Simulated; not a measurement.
# Angle-resolved view of monolayer PtTeSe

Wanted: the bands by layer, the work function or ionisation potential, and valence spectra of monolayer PtTeSe. Spin–orbit coupling is left out of the bands unless a step names it.

Main program and level: unnamed code; DFT, LDA, plane-wave PAW, default files, scalar-relativistic.

Most raw output is cut from this account.

### 1. Starting point

The structure is trigonal, space group P3m1 (No. 156). The conventional cell has a = 3.908 Å, b = 3.908 Å, c = 5.342 Å, α = 90.00°, β = 90.00°, γ = 120.00°. Nearest to Pt lie 3 Se at 2.59 Å and 3 Te at 2.65 Å. Nearest to Te lie 3 Pt at 2.65 Å. Nearest to Se lie 3 Pt at 2.59 Å. Farther neighbours and most contacts between anions are not listed.

### 2. The crystal that the slab is cut from

The crystal itself, as given and without relaxation, is the reference for what the surface changes.

input.yaml

```yaml
crystal:
  lattice:
    - [3.9076674072, 0.0, 0.0]
    - [-1.9538337036, 3.3841392442, 0.0]
    - [0.0, 0.0, 5.34241448]
  atoms:
    - { symbol: Pt, position: [0.3333333333, 0.6666666667, 0.99248566] }
    - { symbol: Te, position: [0.0, 0.0, 0.25261467] }
    - { symbol: Se, position: [0.6666666667, 0.3333333333, 0.75489867] }
kpoints:
  mp_grid: { grid: [12, 12, 8] }
scf:
  occupations: { method: fermi_dirac, width: 0.05 }
  n_extra_bands: 12
hamiltonian:
  xc: lda
  pseudopotentials: { kind: paw }
output:
  forces: true
  stress: true
  efg: { contact_densities: true }
  dos:
    projected: true
    de: 0.05
    e_range: [-30, 12]
    nscf_kmesh: { grid: [18, 18, 10] }
```

Launch:

```bash
> dft run input.yaml --threads 2 --pin off --max-ram 4096MiB --backend cpu --events-out ev --progress --plain --runs-dir out
```

Elapsed: 96 s, on 2 threads of AMD EPYC 7R43, shared host; peak memory 0.71 GiB; 3.1 min of CPU time.

Numbers from this step:

```yaml
free_energy: -24456.5785 eV
energy_at_zero_smearing: -24456.5743 eV
smearing_term_ts: 0.008397 eV
fermi_energy: 12.21 eV
symmetry_operations: 6
pressure: -4.556 GPa
zero_of_energy: Fermi level
share_of_occupied_states_in_no_projected_shell: 0.0099 of the occupied states in the window
dos_at_the_fermi_level: 0.8534 states/eV/cell
```

Maxima picked by a test of local sharpness, so broad peaks and shoulders can be missing; peaks within 0.45 eV of a curve's cut are left out. Valence peaks, by row:

```tsv
photon energy (eV)	binding energy (eV)	height (% of the maximum within 13 eV)	main shell	its share (%)
100	13.5	19.69	Se 4s	81.52
100	11.9	20.53	Te 5s	60.81
100	5.45	74.25	Pt 5d	87.24
100	4.1	84.11	Pt 5d	91.3
100	3.2	100	Pt 5d	94.58
1487	13.5	21.84	Se 4s	80.83
1487	11.9	25.04	Te 5s	66.19
1487	5.45	78.79	Pt 5d	78.74
1487	4.1	86.12	Pt 5d	85.41
1487	3.2	100	Pt 5d	90.59
2984	13.5	24.47	Se 4s	81.45
2984	11.9	29	Te 5s	69.36
2984	5.45	77.94	Pt 5d	79.77
2984	4.1	85.65	Pt 5d	86.05
2984	3.2	100	Pt 5d	90.78
5415	13.5	31.83	Se 4s	82.9
5415	11.9	39.48	Te 5s	74.48
5415	5.45	78.32	Pt 5d	78.22
5415	4.1	85.78	Pt 5d	84.68
5415	3.2	100	Pt 5d	89.46
```

Recipe: projected DOS times atomic cross section and asymmetry factor (unpolarised light, 54.7° from the beam), occupied states only, Fermi edge at 300 K, a Lorentzian width of 0.1 eV growing by 0.03 eV per eV of binding energy, and a resolution of 0.3 eV. Curves are cut 10 eV under the photon energy, above any shell that the free atom's threshold puts out of reach, or at the lower edge of the window: 16.1 eV at 100 eV, 16.1 eV at 1486.7 eV, 16.1 eV at 2984.3 eV and 16.1 eV at 5414.7 eV. Matrix elements of the solid and inelastic losses aren't modelled, nor non-dipole terms, which matter above 3 keV.

How the area divides among the shells (%):

```tsv
shell	100 eV	1486.7 eV	2984.3 eV	5414.7 eV
Pt 6s	0.4	0.8	1.0	1.5
Pt 5d	76.8	67.7	67.2	62.5
Te 5s	4.5	5.5	6.6	9.1
Te 5p	4.5	8.5	9.0	9.9
Se 4s	7.0	7.1	7.9	9.9
Se 4p	6.6	10.4	8.2	6.9
```

At this lattice the functional leaves a pressure of -4.6 GPa, which narrows the bands against the functional's own equilibrium. At the Fermi level the DOS is 0.85 states/eV a cell, and on the broadened curves Te 5p holds 37 % of the total there.

### 3. Relaxation

System of this step: TePtSe. The cell holds 3 atoms: 1 Te, 1 Pt and 1 Se. Its edges and angles: a = 3.908 Å, b = 3.908 Å, c = 17.659 Å, α = 90.0°, β = 90.0°, γ = 120.0°. It derives from TePtSe. How the cell was made: sheets cut from a layered crystal; 1 sheet. Regions: L1, 1 atom (1 Te); L2, 1 atom (1 Pt); L3, 1 atom (1 Se). Vacuum lies along c.

Levels and vacuum steps follow bond lengths, so the atoms are relaxed first. A dipole correction cancels the field between unlike faces. A dispersion term is on. Its parameters are those fitted for PBE, a rough choice beside LDA, which binds strongly by itself.

input.yaml

```yaml
crystal:
  lattice:
    - [3.907667407, 0.0, 0.0]
    - [-1.953833704, 3.384139244, 0.0]
    - [0.0, 0.0, 17.6590051653]
  atoms:
    - { symbol: Te, position: [0.0, 0.0, 0.575287513] }
    - { symbol: Pt, position: [0.333333333, 0.666666667, 0.496590159] }
    - { symbol: Se, position: [0.666666667, 0.333333333, 0.424712487] }
kpoints:
  mp_grid: { grid: [12, 12, 1] }
scf:
  occupations: { method: fermi_dirac, width: 0.05 }
  n_extra_bands: 8
hamiltonian:
  xc: lda
  pseudopotentials: { kind: paw }
  dispersion: d3bj
output:
  forces: true
  write_potential: true
  volumetric_format: []
efield:
  axis: 3
  dipole_correction: true
relax:
  f_tol: 0.03
  max_steps: 45
```

Wall time 45 s (2 threads); peak memory 0.54 GiB; 86 s of CPU time.

Step by step:

```tsv
step	energy less that of the first step (eV)	largest force component (eV/Å)
1	0.0000	0.6972
2	0.1642	1.9423
3	-0.0386	0.0545
4	-0.0388	0.0152
```

Relaxation step 2 was tried and not accepted.

The run keeps the 6 symmetry operations that it works with, so distortions that break them were not tested.

The atoms that moved most (Å):

```tsv
atom	dx	dy	dz	length
Te1	0.000	0.000	-0.060	0.060
Se3	0.000	0.000	0.057	0.057
```

The relaxed structure:

```
Te Pt Se
1.0
     3.90767    0.00000    0.00000
    -1.95383    3.38414    0.00000
     0.00000    0.00000   17.65901
Te Pt Se
1 1 1
Cartesian
  0.0000 0.0000 10.0989
  0.0000 2.2561 8.7723
  1.9538 1.1280 7.5571
```

Numbers from this step:

* free energy: -24457.1825 eV
* Fermi energy: 0.2063 eV
* gap by band count: 0.9503 eV
* work function, upper face: 4.583 eV
* work function, lower face: 5.340 eV

The relaxation ends 13 meV an atom lower, with a largest force component of 0.015 eV/Å.

### 4. Layer-resolved bands, DOS and potential

The main run: bands along the zone's path, the projected DOS and the planar potential.

input.yaml

```yaml
crystal:
  lattice:
    - [3.907667407, 3.0e-10, 0.0]
    - [-1.9538337037, 3.3841392439, 0.0]
    - [0.0, 0.0, 17.6590051653]
  atoms:
    - { symbol: Te, position: [0.0, 0.0, 0.5718820911] }
    - { symbol: Pt, position: [0.3333333333, 0.6666666667, 0.4967598216] }
    - { symbol: Se, position: [0.6666666667, 0.3333333333, 0.4279482463] }
kpoints:
  mp_grid: { grid: [12, 12, 1] }
scf:
  occupations: { method: fermi_dirac, width: 0.05 }
  n_extra_bands: 8
hamiltonian:
  xc: lda
  pseudopotentials: { kind: paw }
output:
  forces: true
  write_potential: true
  volumetric_format: []
  efg: { contact_densities: true }
  dos:
    projected: true
    de: 0.05
    e_range: [-30, 12]
    method: { smearing: { sigma: 0.15, scheme: gaussian } }
  eigenstates:
    kpoints:
      - [0.33333333, 0.33333333, 0.0]
      - [0.31666667, 0.31666667, 0.0]
      - [0.3, 0.3, 0.0]
      - [0.28333333, 0.28333333, 0.0]
      - [0.26666667, 0.26666667, 0.0]
      - [0.25, 0.25, 0.0]
      # [... 40 more points ...]
      - [0.36666667, 0.26666667, 0.0]
      - [0.35, 0.3, 0.0]
    e_range: [-8.0, 4.0]
    unfold:
      supercell_matrix: [[1, 0, 0], [0, 1, 0], [0, 0, 1]]
      layers:
        axis: 3
        edges: [0.198199, 0.442682, 0.460651, 0.539349, 0.557318, 0.801801]
efield:
  axis: 3
  dipole_correction: true
```

Wall time 37 s (2 threads); peak memory 0.67 GiB.

Numbers from this step:

| Quantity | Value |
| --- | --- |
| free energy | -24456.2326 eV |
| share of occupied states in no projected shell | 0.0103 of the occupied states in the window |
| DOS at the Fermi level | 2.00e-4 states/eV/cell |

A(k,E), total over k along the path and E. Zero: Fermi level.

Ten even steps from '_' (0.03 eV⁻¹) to '@' (3.33 eV⁻¹), each cell a mean:
```
____________________::--------..____..------::::--::________
______________________..::..____________....::::..__________
____________________..--==--....__________......____________
________________..--==++==++==--------------======::..______
----------::::--------..____::::........::--======++==------
--::::----++**++==::__________::::....----..______..--------
::::::::::........______________::----..______________..::::
__________....::::..............::::..______________________
______..::------++##%%%%%%%%%%%%**====::____________________
....::--::..::****++============****==----::________........
++==--..::++**--......::::::......::++++----------==++++++++
======++**==......::----------::......--++==----====----====
========::....::----....__....::----::::==**##%%++----======
--========----::......::::::::....::----==++##%%@@%%**++==--
++++==--::::::--++**************++==========------++++++++++
++**************==::..........::============++************++
..::::----====--::..............::--==----==============::..
++********####****++++======++++****####**++==========++**++
++======++++==++**####%%%%%%####**++++==::............::--++
------::..______........................----::....::--------
__________________________________________..::----::..______
____________________________________________________________
```
Columns: k along the path (Å⁻¹) from 0 to 2.54; rows upwards: E (eV) from -7.7 to 3.7.

A(k,E), top over k along the path and E. Zero: Fermi level.

Values in eV⁻¹, 12 rows by 16 columns, each cell a mean:
```
0.01 0.01 0.01 0.01 0.02 0.26 0.39 0.36 0.10 0.04 0.23 0.30 0.32 0.24 0.02 0.01
0.02 0.03 0.03 0.03 0.06 0.29 0.56 0.44 0.22 0.16 0.19 0.24 0.26 0.11 0.03 0.02
0.18 0.21 0.25 0.32 0.40 0.36 0.12 0.24 0.29 0.20 0.24 0.28 0.27 0.39 0.28 0.18
0.30 0.28 0.27 0.25 0.20 0.08 0.06 0.06 0.18 0.23 0.14 0.05 0.03 0.05 0.20 0.29
0.04 0.06 0.18 0.25 0.34 0.45 0.48 0.47 0.41 0.31 0.15 0.04 0.03 0.03 0.04 0.04
0.18 0.20 0.19 0.33 0.29 0.21 0.24 0.22 0.23 0.33 0.33 0.25 0.20 0.20 0.23 0.19
0.34 0.34 0.29 0.10 0.15 0.23 0.20 0.22 0.20 0.12 0.21 0.34 0.36 0.28 0.25 0.33
0.22 0.14 0.09 0.11 0.12 0.10 0.08 0.09 0.10 0.14 0.16 0.20 0.21 0.27 0.23 0.22
0.25 0.29 0.30 0.27 0.17 0.07 0.04 0.05 0.11 0.19 0.20 0.24 0.36 0.37 0.33 0.25
0.26 0.29 0.34 0.35 0.28 0.25 0.23 0.24 0.26 0.31 0.33 0.26 0.17 0.18 0.25 0.26
0.27 0.24 0.17 0.10 0.11 0.12 0.12 0.12 0.12 0.12 0.17 0.18 0.12 0.15 0.21 0.27
0.03 0.03 0.02 0.02 0.01 0.01 0.01 0.01 0.01 0.02 0.02 0.06 0.12 0.10 0.05 0.03
```
Columns: k along the path (Å⁻¹) from 0 to 2.54; rows upwards: E (eV) from -7.7 to 3.7.

A(k,E), middle over k along the path and E. Zero: Fermi level.

Ten even steps from '_' (0.01 eV⁻¹) to '@' (2.26 eV⁻¹), each cell a mean:
```
______________________________________..............________
____________________________________________________________
______________________..::..________________________________
__________________..::::::::::..............::::::..________
::::::::::............______....________..::::::::--::::::::
..........::--::::..__________....__..::::..________..::....
..........______________________..::::__________________....
______________....______________....________________________
________........::----::::::------::..______________________
__....::..__..----::..........::----::......________________
==--::....--==::______......______..----::........::--======
------====--..____..............____..::----::..::--::::----
..::::::::....::::..__________..::::::::--==++**==::::::::..
----========--::......::::::::......::--==++%%@@@@%%**==----
++==--::::::::::==**##########**++==========--::--======++++
++++++++====++++--::..........::----------------======++++++
....::::------::........__........::--::::--------------....
--======++++++++++======----====++++++++++==------------==--
----::----======++**####%%####****++==--::..________....::--
........________..................____..::::..........::::..
____________________________________________..........______
____________________________________________________________
```
Columns: k along the path (Å⁻¹) from 0 to 2.54; rows upwards: E (eV) from -7.7 to 3.7.

A(k,E), bottom over k along the path and E. Zero: Fermi level.

Ten even steps from '0' (0.01 eV⁻¹) to '9' (1.07 eV⁻¹), each cell a mean:
```
000000000012222000022211220000
000000000001110000000111100000
000000000002321000000000000000
000000000233233222222333311000
333221122220002111111222233333
211223443100000121121000012222
111111111000000012200000000011
000000122112221122100000000000
000023335899999864420000000000
002221245444544444333100000000
332113421011111001333343444433
222342000121112100023322322222
443210012100000121111244211244
111101110000000001111221322211
221111111111011111111111123222
223333321000000012223345443322
111111211000000011222222112211
333333333322222333332211112233
222222222223332222221000000112
111100000000000000001110011211
000000000000000000000011110000
000000000000000000000000000000
```
Columns: k along the path (Å⁻¹) from 0 to 2.54; rows upwards: E (eV) from -7.7 to 3.7.

Peaks of A(k,E) at the labelled points: for each region the eleven nearest the zero at most, each over 6 % of that point's highest, and the highest may be left out; weight and spread sum the levels within three half widths or 0.3 eV, so near peaks share levels. Peaks of the spectral function, the first 40 of 95 rows:

```tsv
point	weight on	E (eV)	A (1/eV)	weight near the peak	rms spread of levels (eV)
K	total	-6.2	1.989	2	0.237
K	total	-5.72	2.397	3	0.322
K	total	-5.46	2.314	2	0.154
K	total	-4.14	3.477	2	0.003
K	total	-3.54	2.09	2	0.303
K	total	-2.72	1.971	1	0
K	total	-1.94	2.864	2	0.086
K	total	0.58	1.745	1	0
K	total	1.3	1.734	1	0
K	top	-6.2	0.46	0.546	0.235
K	top	-5.74	0.577	0.569	0.251
K	top	-4.14	0.484	0.274	0.002
K	top	-3.54	0.31	0.168	0.217
K	top	-2.72	0.48	0.262	0
K	top	-2	0.502	0.312	0.068
K	top	0.58	0.616	0.372	0
K	top	1.3	0.29	0.153	0
K	middle	-6.18	0.773	0.837	0.235
K	middle	-5.72	1.108	1.287	0.311
K	middle	-5.46	1.064	0.923	0.154
K	middle	-4.14	2.342	1.376	0.003
K	middle	-3.54	1.263	1.319	0.302
K	middle	-2.7	0.481	0.159	0
K	middle	-1.92	1.659	1.191	0.086
K	middle	0.58	0.656	0.369	0
K	middle	1.3	0.716	0.414	0
K	bottom	-6.2	0.368	0.235	0.168
K	bottom	-5.44	0.582	0.368	0.09
K	bottom	-4.14	0.44	0.25	0.002
K	bottom	-3.54	0.18	0.275	0.241
K	bottom	-2.72	0.716	0.421	0
K	bottom	-1.86	0.485	0.304	0.072
K	bottom	0.6	0.294	0.155	0
K	bottom	1.3	0.564	0.34	0
Γ	total	-5.88	3.685	3	0.151
Γ	total	-3.72	3.276	2	0
Γ	total	-2.06	1.782	1	0
Γ	total	-0.68	3.623	3	0.175
Γ	total	2.2	3.262	2	0
Γ	total	3.3	1.712	1	0
```

The DOS has structure finer than the step of the table below, so its rows give means over 1 eV, whole bins alone (the curve runs from -16.2 to 6.12 eV). Peaks (eV: height): total -11.9: 5.56, -5.5: 5.63, -4.3: 5.66, 1.4: 4.15; Pt 5d -5.5: 3.25, -4.2: 3.26, -3.3: 3.48, -2.2: 1.30; Se 4p -4.3: 1.20, -1.7: 1.25, -0.7: 1.30, 1.4: 1.32; Te 5p -5.5: 1.04, -2.2: 1.18, 0.7: 1.06, 1.4: 1.51; Te 5s -11.9: 4.14.

* holds the states left over by the projection beside any projected weight of its own. The DOS by E, zero at the Fermi level; means over each step; 7 of 9 lines; values in states/eV/cell:

```tsv
E (eV)	total	Pt 5d	Se 4p	Te 5p	Te 5s	Pt 6s	Se 4s
-15	0.00330	2.9e-5	4.7e-5	7.4e-5	5.2e-4	9.8e-4	0.00164
-14	0.807	0.0140	0.0142	0.0213	0.0952	0.161	0.499
-13	1.19	0.0701	0.0131	0.0204	0.0285	0.0533	1.000
-12	1.98	0.176	0.0212	0.0199	1.48	0.0568	0.217
-11	0.0176	0.00191	2.0e-4	1.7e-4	0.0149	2.3e-4	1.3e-4
-10	0	0	0	0	0	0	0
-9	0	0	0	0	0	0	0
-8	0	0	0	0	0	0	0
-7	0.402	0.0863	0.0895	0.130	0.00618	0.0790	0.00607
-6	2.85	1.37	0.556	0.672	0.0345	0.164	0.0273
-5	3.07	1.51	0.643	0.655	0.0681	0.112	0.0516
-4	3.73	2.45	0.626	0.468	0.0517	0.0422	0.0468
-3	2.82	1.88	0.348	0.351	0.0524	0.121	0.0306
-2	2.71	0.881	0.863	0.845	0.0260	0.0190	0.0168
-1	2.25	0.372	1.03	0.789	0.00727	0.00154	0.00475
0	0.290	0.0442	0.130	0.102	0.00282	4.2e-4	0.00295
1	2.61	0.678	0.809	0.932	0.0446	0.00719	0.0367
2	1.26	0.312	0.381	0.516	0.0102	0.00125	0.00396
3	0.266	0.00774	0.0331	0.0333	0.00417	0.0923	0.00322
4	1.34	0.0211	0.135	0.138	0.0171	0.354	0.0132
5	2.46	0.0176	0.105	0.109	0.0207	0.299	0.0142
```

Sums over each group's atoms; a table of it gives point samples, which can step over narrow peaks. The DOS of the group by E, zero at the Fermi level; values in states/eV:

```tsv
E (eV)	layer 2: Pt 5d	layer 3: Se 4p	layer 1: Te 5p	layer 1: Te 5s	layer 2: Pt 6s	layer 3: Se 4s	layer 1: Te 4d
-15	0	0	0	0	0	0	0
-14	0.0102	0.0154	0.0233	0.117	0.201	0.494	5.4e-5
-13	0.0779	0.0102	0.0164	0.0106	0.0268	0.991	7.5e-5
-12	0.306	0.0375	0.0364	2.65	0.114	0.515	7.2e-5
-11	0	0	0	0	0	0	0
-10	0	0	0	0	0	0	0
-9	0	0	0	0	0	0	0
-8	0	0	0	0	0	0	0
-7	0.0351	0.0356	0.0518	0.00213	0.0312	0.00228	5.4e-5
-6	1.26	0.485	0.638	0.0400	0.131	0.0325	0.00100
-5	0.989	0.527	0.571	0.0740	0.135	0.0538	7.4e-4
-4	2.98	0.683	0.409	0.0513	0.0327	0.0629	0.00112
-3	1.86	0.375	0.380	0.0707	0.159	0.0405	5.5e-4
-2	0.942	0.846	0.906	0.0278	0.0156	0.0157	2.2e-4
-1	0.357	1.00	0.826	0.00911	0.00122	0.00405	9.2e-5
0	3.9e-4	0.00141	0.00105	3.5e-5	4.9e-6	2.8e-5	2.3e-7
1	0.551	0.647	0.768	0.0310	0.00663	0.0332	4.4e-4
2	0.259	0.313	0.465	0.00127	1.6e-4	4.2e-4	2.1e-4
3	0.00191	0.00737	0.00723	8.5e-4	0.0208	6.5e-4	1.9e-5
4	0.0220	0.150	0.155	0.0196	0.388	0.0153	2.6e-4
5	0.0128	0.0693	0.0634	0.0185	0.213	0.0138	9.0e-5
6	0.0133	0.0440	0.0397	0.00915	0.120	0.00629	5.8e-5
```

This run's widths, added to any smearing of the DOS itself: Gaussian 0.45 eV, Lorentzian 0.05 eV plus 0.08 an eV of depth. Table of intensity by binding energy, zero at the Fermi level; values in % of the maximum within 13 eV:

```tsv
binding energy (eV)	40.8 eV	1486.7 eV	9251.7 eV
-1.0	0.994	1.19	1.28
-0.5	1.32	1.63	1.73
0.0	2.22	3.33	3.44
0.5	9.18	19.2	19.3
1.0	21.9	35.8	36.3
1.5	33.5	45.1	45.6
2.0	44.0	54.5	55.8
2.5	46.6	52.9	54.8
3.0	77.3	76.8	78.1
3.5	89.5	85.1	84.5
4.0	98.5	97.4	97.0
4.5	78.0	80.8	82.0
5.0	63.4	68.6	71.3
5.5	81.0	86.2	88.1
6.0	51.5	56.3	58.9
6.5	21.5	26.1	29.4
7.0	9.33	11.6	13.4
7.5	4.38	5.38	6.33
8.0	2.70	3.43	4.28
8.5	1.94	2.67	3.63
9.0	1.54	2.38	3.59
9.5	1.35	2.43	4.07
10.0	1.32	2.87	5.34
10.5	1.55	4.11	8.30
11.0	2.42	7.57	16.2
11.5	4.68	16.1	35.4
12.0	5.74	20.9	46.2
12.5	3.86	15.4	33.3
13.0	3.35	15.7	33.2
13.5	2.92	15.6	33.2
14.0	1.85	10.7	23.2
14.5	1.10	6.09	13.2
15.0	0.695	3.33	7.11
15.5	0.496	2.05	4.28
16.0	0.385	1.41	2.89
```

[end of part 1 of 2]

[Logs are printed without paths, hosts, clocks, repeated set-up lines and the standing remarks that a program may print on its own settings, such as how far it seeks lower states.]

[Hosts, paths, dates, database ids (printed as entryN), source tags and the programs' standing remarks are cut or masked in the printed files.]

[Maps of the electrostatic potential energy from the program leave out the sawtooth potential of an applied field or a dipole correction, so their vacuum need not be flat; work functions include it.]
